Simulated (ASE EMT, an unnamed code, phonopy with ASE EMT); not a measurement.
## Cu3Pd (Pm-3m once relaxed): interatomic potentials against DFT phonons

Aim: how well do published interatomic potentials give the phonons of Cu3Pd (Pm-3m once relaxed)?

Main program and level: unnamed code; DFT LDA, scalar-relativistic, plane waves, PAW (first level).

## Step 1: Starting point

It takes space group P4/mmm (No. 123, tetragonal). The conventional cell has a = 3.697 Å, b = 3.697 Å, c = 3.659 Å, α = 90.00°, β = 90.00°, γ = 90.00°. Nearest to Cu lie 4 Pd at 2.60 Å and 8 Cu at 2.60 to 2.61 Å. Nearest to Cu lie 8 Cu at 2.60 Å and 4 Pd at 2.61 Å. Nearest to Pd lie 12 Cu at 2.60 to 2.61 Å. Farther neighbours are not listed.

## Step 2: A probe with smearing

A cheap run with smearing and empty bands tells whether the crystal has a gap, which sets the smearing width and the k meshes later on.

Input file input.yaml:

```yaml
crystal:
  lattice:
    - [3.697, 0.0, 0.0]
    - [0.0, 3.697, 0.0]
    - [0.0, 0.0, 3.659]
  atoms:
    - { symbol: Cu, position: [0.0, 0.5, 0.5] }
    - { symbol: Cu, position: [0.5, 0.0, 0.5] }
    - { symbol: Cu, position: [0.5, 0.5, 0.0] }
    - { symbol: Pd, position: [0.0, 0.0, 0.0] }
kpoints:
  mp_grid: { grid: [6, 6, 6] }
hamiltonian:
  xc: lda
scf:
  occupations: { method: gaussian, width: 0.1 }
output:
  forces: true
  stress: true
  eigenvalues: true
```

Command:

```
dft run input.yaml --threads 2 --pin off --max-ram 5120MiB --backend cpu --events-out ev --progress --plain --runs-dir out
```

Numbers of over 12 decimals in the logs are rounded to 6 here.

Output:

```text
Engine: dft, aarch64-unknown-linux-gnu
Pseudopotentials: kind: paw
Pseudopotential: Cu, paw, valence charge 19, recommended cutoff 420 eV (normal), Cu.paw
Pseudopotential: Pd, paw, valence charge 18, recommended cutoff 420 eV (normal), Pd.paw
Functional definition: SPW92
  exchange = slater_x
  correlation = pw_c
Crystal: 4 atoms, lattice volume = 50.011 Å³
Basis set: ecut = 420 eV, 981 PW (Γ)
Bands: 45, of which v1, the nominal top of the filled ones, is band 38 counted from 1 (37 counted from 0)
Symmetry: 16 space group operations
Space group: P4/mmm (ITA 123), of the structure as read, at distance tolerance 3.7e-5 Å
k-points: 40 of 216
Non-local potential: Cu, projectors of the file, l = 0: 3, l = 1: 2, l = 2: 3, l = 3: 1
Non-local potential: Pd, projectors of the file, l = 0: 2, l = 1: 2, l = 2: 2, l = 3: 1
PAW form: soft (Blöchl's): semilocal exchange-correlation on the pseudo side does not see the compensation charge
[...]
Σ components = -26512.035667   (vs F -26512.035667, Δ=0.00e0)
--- Forces (eV/Å), atoms counted from 1 ---
  atom   1  Cu     0.00000000    -0.00000000     0.00000000
  atom   2  Cu     0.00000000     0.00000000     0.00000000
  atom   3  Cu     0.00000000     0.00000000     0.00000000
  atom   4  Pd     0.00000000     0.00000000     0.00000000
  max |Σ_I F_I| component: 3.25e-28 eV/Å
--- Stress (GPa, compression-positive) ---
      -10.486983       0.000000       0.000000
        0.000000     -10.486983       0.000000
        0.000000       0.000000      -9.899952
  P = ⅓ Tr σ = -10.2913 GPa (-102.913 kbar)
--- Band table (eV; the first three rows and the last of 40) ---
  k-point 0: bands = [... 34 lower, 16.7419, 16.7930, 16.7930, 19.1570, 19.1570, 19.3685, 25.3824, 25.3872, ... 3 higher]
  k-point 1: bands = [... 34 lower, 16.3089, 16.3089, 16.7348, 17.9158, 20.1303, 20.1303, 25.3148, 25.4414, ... 3 higher]
  k-point 2: bands = [... 34 lower, 15.9670, 16.0552, 16.1529, 16.7216, 22.0152, 22.0152, 25.1380, 25.6409, ... 3 higher]
  k-point 39: bands = [... 34 lower, 16.3577, 16.4134, 16.4563, 17.0170, 17.0170, 17.0333, 22.0141, 22.0604, ... 3 higher]
[key lines of the parts left out:]
SCF converged after 8 iterations
Free energy (F): -26512.035667 eV
Fermi energy:    17.156970 eV
```

It took 2.8 s on 2 threads of Arm Neoverse V1, shared host; peak memory 0.36 GiB.

Numbers from this step:

```yaml
pressure: -10.29 GPa
volume_per_atom: 12.50 Å³
gap_on_the_k_mesh: 0 eV
```

No gap opens on this mesh, so smearing is kept; the start stands at -10 GPa.

## Step 3: Rough relaxation

The start is far from rest, so a first relaxation with loose thresholds takes it most of the way.

Changes to input.yaml since step 2:

```diff
@@ -20 +20,6 @@
   eigenvalues: true
+relax:
+  adjacent_minimum: "off"
+  f_tol: 0.05
+  max_steps: 80
+  cell: { stress_tol: 0.5 }
```

Output:

```text
[...]
Crystal: 4 atoms, lattice volume = 50.011 Å³
Basis set: ecut = 420 eV, 981 PW (Γ)
Bands: 45, of which v1, the nominal top of the filled ones, is band 38 counted from 1 (37 counted from 0)
Symmetry: 16 space group operations
[...]
k-points: 40 of 216
[...]
SCF iter   1: F=—  HF=-26512.064628 eV  |F-HF|=—  |Δ(HF+E_count)|=         —  Δρ=2.10e-2  dr2=1.09e-1  ethr=1.77e-3  ⟨swp⟩=6.0  Hψ=6724  notcnv=0  defer=16
[...]
SCF iter   8: F=-26512.035667 eV  HF=-26512.035667 eV  |F-HF|=8.60e-9  |Δ(HF+E_count)|=   3.10e-8  Δρ=7.52e-6  dr2=1.54e-8  ethr=1.33e-10  ⟨swp⟩=8.0  Hψ=7199  notcnv=0
SCF 1 converged in 8 iterations: F = -26512.035667 eV  dr2 = 1.54e-8
[...]
P = ⅓ Tr σ = 0.0339 GPa (0.339 kbar)
--- Band table (eV; the first three rows and the last of 40) ---
  k-point 0: bands = [... 34 lower, 18.2214, 18.2364, 18.2364, 20.6093, 20.6093, 20.6693, 27.3319, 27.4454, ... 3 higher]
  k-point 1: bands = [... 34 lower, 17.7122, 17.7122, 18.2140, 19.2361, 21.6551, 21.6551, 27.3483, 27.3955, ... 3 higher]
  k-point 2: bands = [... 34 lower, 17.3599, 17.4556, 17.4885, 18.2001, 23.6387, 23.6387, 27.1137, 27.5096, ... 3 higher]
  k-point 39: bands = [... 34 lower, 17.6987, 17.8477, 17.8602, 18.3144, 18.3144, 18.3194, 23.8606, 23.8740, ... 3 higher]
--- Relaxed structure (4 steps of the walk, 4 accepted, 1 SCFs on fresh bases) ---
  F+E_penalty+E_count = -26512.13670136 eV   max|allowed force component| = 1.282e-29 eV/Å   (the final SCF, on the basis selected at the relaxed cell)
  cell:  # Å, volume = 47.0669 Å³
    - [3.613906, 0, 0.0]
    - [0, 3.613906, 0.0]
    - [0.0, 0.0, 3.603811]
  atoms:
    - { symbol: Cu, position: [0, 0.5, 0.500000] }
    - { symbol: Cu, position: [0.5, 0, 0.500000] }
    - { symbol: Cu, position: [0.5, 0.5, 0.0] }
    - { symbol: Pd, position: [0, 0, 0.0] }
[key lines of the parts left out:]
SCF converged after 6 iterations
Free energy (F): -26512.136701 eV
Fermi energy:    18.595724 eV
```

The job ended after 15 s (2 threads; peak memory 0.37 GiB; 28 s of CPU time).

Step by step:

```
step  energy less that of the first step (eV)  largest force component (eV/Å)  pressure (GPa)  volume (Å³)
   1                                   0.0000                          0.0000          -10.29        50.01
   2                                  -0.0966                          0.0000           -2.62        47.72
   3                                  -0.1025                          0.0000            0.40        46.98
   4                                  -0.1027                          0.0000            0.02        47.07
  5*                                  -0.1010                          0.0000            0.03        47.07
```

Relaxation steps marked * repeat the geometry before them on a plane-wave basis chosen anew for their cell, so energy and pressure can jump there.

Forces are held to the 16 operations that the run works with; a distortion that breaks them can't arise in this run.

```
conventional cell, symmetrised  before  after  change
                         a (Å)   3.697  3.614  -2.2 %
                         b (Å)   3.697  3.614  -2.2 %
                         c (Å)   3.659  3.604  -1.5 %
              volume (Å³/atom)   12.50  11.77  -5.9 %
```

Worked out from the results:

```yaml
pressure: 0.03391 GPa
volume_per_atom: 11.77 Å³
```

## Step 4: Relaxation

Harmonic phonons need atoms free of forces, and the cell at zero pressure is wanted, so the reference level first brings cell and atoms to rest.

input.yaml, the sections that differ from step 3:

```yaml
crystal:
  lattice:
    - [3.6139056649, 0.0, 0.0]
    - [0.0, 3.6139056649, 0.0]
    - [0.0, 0.0, 3.6038107768]
  atoms:
    - { symbol: Cu, position: [0.0, 0.5, 0.5] }
    - { symbol: Cu, position: [0.5, 0.0, 0.5] }
    - { symbol: Cu, position: [0.5, 0.5, 0.0] }
    - { symbol: Pd, position: [0.0, 0.0, 0.0] }
kpoints:
  mp_grid: { grid: [10, 10, 10] }
relax:
  adjacent_minimum: "off"
  f_tol: 0.005
  max_steps: 80
  cell: { stress_tol: 0.05 }
# hamiltonian, scf, output: as in step 3
```

Output:

```text
[...]
Crystal: 4 atoms, lattice volume = 47.067 Å³
Basis set: ecut = 420 eV, 925 PW (Γ)
Bands: 45, of which v1, the nominal top of the filled ones, is band 38 counted from 1 (37 counted from 0)
Symmetry: 16 space group operations
[...]
k-points: 126 of 1000
[...]
SCF iter   1: F=—  HF=-26512.154094 eV  |F-HF|=—  |Δ(HF+E_count)|=         —  Δρ=1.99e-2  dr2=8.84e-2  ethr=1.77e-3  ⟨swp⟩=5.8  Hψ=21261  notcnv=0  defer=47
[...]
SCF iter   7: F=-26512.128716 eV  HF=-26512.128716 eV  |F-HF|=4.58e-8  |Δ(HF+E_count)|=   2.40e-7  Δρ=1.11e-5  dr2=6.94e-8  ethr=1.33e-10  ⟨swp⟩=7.0  Hψ=25376  notcnv=0
SCF 1 converged in 7 iterations: F = -26512.128716 eV  dr2 = 6.94e-8
[...]
relax step   1: F+E_penalty+E_count = -26512.12871631 eV  Δ(F+E_penalty+E_count) = +0.000e0 eV  max|allowed force component| = 3.363e-29 eV/Å  Δτ_max = 0.0000 Å  P = +0.180 GPa  Ω = 47.067 Å³  (7 SCF iters, dr2 threshold 1.00e-7 eV, accepted)
[...]
relax step   2: F+E_penalty+E_count = -26512.12874666 eV  Δ(F+E_penalty+E_count) = -3.034e-5 eV  max|allowed force component| = 4.102e-29 eV/Å  Δτ_max = 0.0000 Å  P = +0.055 GPa  Ω = 47.096 Å³  energy of the carried Pulay correction = -1.688e-5 eV  (6 SCF iters, dr2 threshold 2.61e-7 eV, accepted)
[...]
relax step   4: F+E_penalty+E_count = -26512.12878965 eV  Δ(F+E_penalty+E_count) = -2.285e-5 eV  max|allowed force component| = 1.262e-29 eV/Å  Δτ_max = 0.0000 Å  P = -0.032 GPa  Ω = 47.117 Å³  stress off target by 4.72e-2 GPa  SCF on the basis re-selected at this cell (its energy is not comparable with the rows above)  (8 SCF iters)
basis re-selected at this cell: Δ(F+E_penalty+E_count) = -2.285e-5 eV, ΔP = +0.000 GPa vs the last step (what re-selecting the basis moved, of the pressure what is left beyond the Pulay correction that the steps carried, after the strain that the cell walked since its last selection, with what the two solves' SCF thresholds leave and, on support functions, any second-order correction that the steps lacked; it is no m [...]
SCF converged after 8 iterations
Free energy (F): -26512.128790 eV
[...]
Internal energy: -26512.122662 eV  (E = F + TS)
E sigma→0 (E₀):  -26512.125726 eV
Entropy (-TS):   -0.006127 eV (-1.532 meV/atom)
Fermi energy:    18.568841 eV
[...]
--- Stress (GPa, compression-positive) ---
       -0.047157       0.000000       0.000000
        0.000000      -0.047157       0.000000
        0.000000       0.000000      -0.002044
  P = ⅓ Tr σ = -0.0321 GPa (-0.321 kbar)
--- Band table (eV; the first three rows and the last of 126) ---
  k-point 0: bands = [... 34 lower, 18.2047, 18.2077, 18.2077, 20.6008, 20.6008, 20.6134, 27.3120, 27.4288, ... 3 higher]
  k-point 1: bands = [... 34 lower, 17.9601, 17.9601, 18.2018, 20.0000, 21.0324, 21.0324, 27.3611, 27.3928, ... 3 higher]
  k-point 2: bands = [... 34 lower, 17.5613, 17.5934, 18.1946, 18.7567, 21.9951, 21.9951, 27.2899, 27.4007, ... 3 higher]
  k-point 125: bands = [... 34 lower, 17.6796, 17.8278, 17.8303, 18.2889, 18.2889, 18.2900, 23.8382, 23.8410, ... 3 higher]
--- Relaxed structure (3 steps of the walk, 3 accepted, 1 SCFs on fresh bases) ---
[...]
cell:  # Å, volume = 47.1172 Å³
    - [3.612527, 0, 0.0]
    - [0, 3.612527, 0.0]
    - [0.0, 0.0, 3.610413]
  atoms:
    - { symbol: Cu, position: [0, 0.5, 0.500000] }
    - { symbol: Cu, position: [0.5, 0, 0.500000] }
    - { symbol: Cu, position: [0.5, 0.5, 0.0] }
    - { symbol: Pd, position: [0, 0, 0.0] }
```

It took 32 s on 2 threads; peak memory 0.48 GiB; 63 s of CPU time.

Step by step:

```
step  energy less that of the first step (eV)  largest force component (eV/Å)  pressure (GPa)  volume (Å³)
   1                                   0.0000                          0.0000            0.18        47.07
   2                                   0.0000                          0.0000            0.06        47.10
   3                                  -0.0001                          0.0000           -0.03        47.12
  4*                                  -0.0001                          0.0000           -0.03        47.12
```

Relaxation steps marked * repeat the geometry before them on a plane-wave basis chosen anew for their cell, so energy and pressure can jump there.

Forces are held to the 16 operations that the run works with; a distortion that breaks them can't arise in this run.

```
conventional cell, symmetrised  before  after  change
                         a (Å)   3.614  3.612  -0.1 %
                         b (Å)   3.614  3.612  -0.1 %
                         c (Å)   3.604  3.612  +0.2 %
              volume (Å³/atom)   11.77  11.78  +0.1 %
```

Final coordinates:

```cif
data_structure
_symmetry_space_group_name_H-M 'P 1'
_symmetry_Int_Tables_number 1
_cell_length_a 3.6125
_cell_length_b 3.6125
_cell_length_c 3.6104
_cell_angle_alpha 90.000
_cell_angle_beta 90.000
_cell_angle_gamma 90.000
_cell_volume 47.12
loop_
_atom_site_label
_atom_site_type_symbol
_atom_site_fract_x
_atom_site_fract_y
_atom_site_fract_z
_atom_site_occupancy
Cu1 Cu 0.00000 0.50000 0.50000 1
Cu2 Cu 0.50000 0.00000 0.50000 1
Cu3 Cu 0.50000 0.50000 0.00000 1
Pd4 Pd 0.00000 0.00000 0.00000 1
```

Worked out from the results:

* pressure: -0.03212 GPa
* volume per atom: 11.78 Å³

## Step 5: Tight relaxation

Linear response wants forces and stress near zero, so the relaxation is tightened. Mesh or smearing change with it, which can move the cell a little.

input.yaml, the sections that differ from step 4:

```yaml
crystal:
  lattice:
    - [3.6125267156, 0.0, 0.0]
    - [0.0, 3.6125267156, 0.0]
    - [0.0, 0.0, 3.6104132558]
  atoms:
    - { symbol: Cu, position: [0.0, 0.5, 0.5] }
    - { symbol: Cu, position: [0.5, 0.0, 0.5] }
    - { symbol: Cu, position: [0.5, 0.5, 0.0] }
    - { symbol: Pd, position: [0.0, 0.0, 0.0] }
scf:
  occupations: { method: methfessel_paxton, width: 0.15 }
relax:
  adjacent_minimum: "off"
  f_tol: 0.001
  max_steps: 60
  cell: { stress_tol: 0.01 }
# kpoints, hamiltonian, output: as in step 4
```

Output:

```text
[...]
Crystal: 4 atoms, lattice volume = 47.117 Å³
Basis set: ecut = 420 eV, 925 PW (Γ)
Bands: 45, of which v1, the nominal top of the filled ones, is band 38 counted from 1 (37 counted from 0)
Symmetry: 16 space group operations
[...]
k-points: 126 of 1000
[...]
SCF iter   1: F=—  HF=-26512.151185 eV  |F-HF|=—  |Δ(HF+E_count)|=         —  Δρ=1.98e-2  dr2=8.80e-2  ethr=1.77e-3  ⟨swp⟩=5.5  Hψ=20983  notcnv=0  defer=45
[...]
SCF iter   8: F=-26512.125869 eV  HF=-26512.125869 eV  |F-HF|=1.72e-8  |Δ(HF+E_count)|=   4.93e-8  S|Δr|=    0.00e0  Δρ=5.66e-6  dr2=1.59e-8  ethr=1.33e-10  ⟨swp⟩=8.0  Hψ=22419  notcnv=0
SCF 1 converged in 8 iterations: F = -26512.125869 eV  dr2 = 1.59e-8
[...]
relax step   1: F+E_penalty+E_count = -26512.12586897 eV  Δ(F+E_penalty+E_count) = +0.000e0 eV  max|allowed force component| = 5.700e-29 eV/Å  Δτ_max = 0.0000 Å  P = -0.047 GPa  Ω = 47.117 Å³  (8 SCF iters, dr2 threshold 1.00e-7 eV, accepted)
[...]
relax step   2: F+E_penalty+E_count = -26512.12587618 eV  Δ(F+E_penalty+E_count) = -7.217e-6 eV  max|allowed force component| = 2.584e-29 eV/Å  Δτ_max = 0.0000 Å  P = -0.014 GPa  Ω = 47.109 Å³  energy of the carried Pulay correction = +4.498e-6 eV  (4 SCF iters, dr2 threshold 9.91e-9 eV, accepted)
[...]
relax step   5: F+E_penalty+E_count = -26512.12588498 eV  Δ(F+E_penalty+E_count) = -5.195e-6 eV  max|allowed force component| = 1.373e-28 eV/Å  Δτ_max = 0.0000 Å  P = -0.000 GPa  Ω = 47.106 Å³  stress off target by 6.20e-4 GPa  SCF on the basis re-selected at this cell (its energy is not comparable with the rows above)  (6 SCF iters)
[...]
SCF converged after 6 iterations
Stability not checked: this state was not tested for a lower state beside it, because cold or Methfessel-Paxton smearing, or corrected tetrahedra, fill the levels in a way that the test cannot read (fill_not_monotonic; see scf.lower_state_search)
Free energy (F): -26512.125885 eV
[...]
Internal energy: -26512.126291 eV  (E = F + TS)
E sigma→0 (E₀):  -26512.125986 eV
Entropy (-TS):   0.000406 eV (0.101 meV/atom)
Fermi energy:    18.573118 eV
[...]
--- Stress (GPa, compression-positive) ---
       -0.000620      -0.000000      -0.000000
       -0.000000      -0.000620      -0.000000
       -0.000000      -0.000000       0.000238
  P = ⅓ Tr σ = -0.0003 GPa (-0.003 kbar)
--- Band table (eV; the first three rows and the last of 126) ---
  k-point 0: bands = [... 34 lower, 18.2127, 18.2128, 18.2128, 20.6107, 20.6107, 20.6109, 27.3201, 27.4418, ... 3 higher]
  k-point 1: bands = [... 34 lower, 17.9657, 17.9657, 18.2099, 19.9983, 21.0416, 21.0416, 27.3741, 27.4057, ... 3 higher]
  k-point 2: bands = [... 34 lower, 17.5673, 17.5999, 18.2028, 18.7565, 22.0037, 22.0037, 27.3023, 27.4132, ... 3 higher]
  k-point 125: bands = [... 34 lower, 17.6855, 17.8349, 17.8350, 18.2945, 18.2945, 18.2945, 23.8476, 23.8476, ... 3 higher]
--- Relaxed structure (4 steps of the walk, 4 accepted, 1 SCFs on fresh bases) ---
[...]
cell:  # Å, volume = 47.1059 Å³
    - [3.611547, 0, 0.0]
    - [0, 3.611547, 0.0]
    - [0.0, 0.0, 3.611507]
  atoms:
    - { symbol: Cu, position: [0, 0.500000, 0.5] }
    - { symbol: Cu, position: [0.500000, 0, 0.5] }
    - { symbol: Cu, position: [0.500000, 0.500000, 0.0] }
    - { symbol: Pd, position: [0, 0, 0.0] }
```

The job ended after 37 s (2 threads; peak memory 0.48 GiB; 72 s of CPU time).

Little changed from the start: no atom moved by 0.005 Å and no cell edge by 0.1 %.

Numbers from this step:

```yaml
pressure: -3.34e-4 GPa
```

The pressure is down to 3.3e-4 GPa, small enough for phonons.

(Part 1 of 5 ends here.)

[Host names and launcher messages were left out of these logs when they were recorded.]

[Logs are printed without paths, hosts, clocks, repeated set-up lines and the standing remarks that a program may print on its own settings, such as how far it seeks lower states.]

[Hosts, paths, dates, database ids (printed as entryN), source tags and the programs' standing remarks are cut or masked in the printed files.]
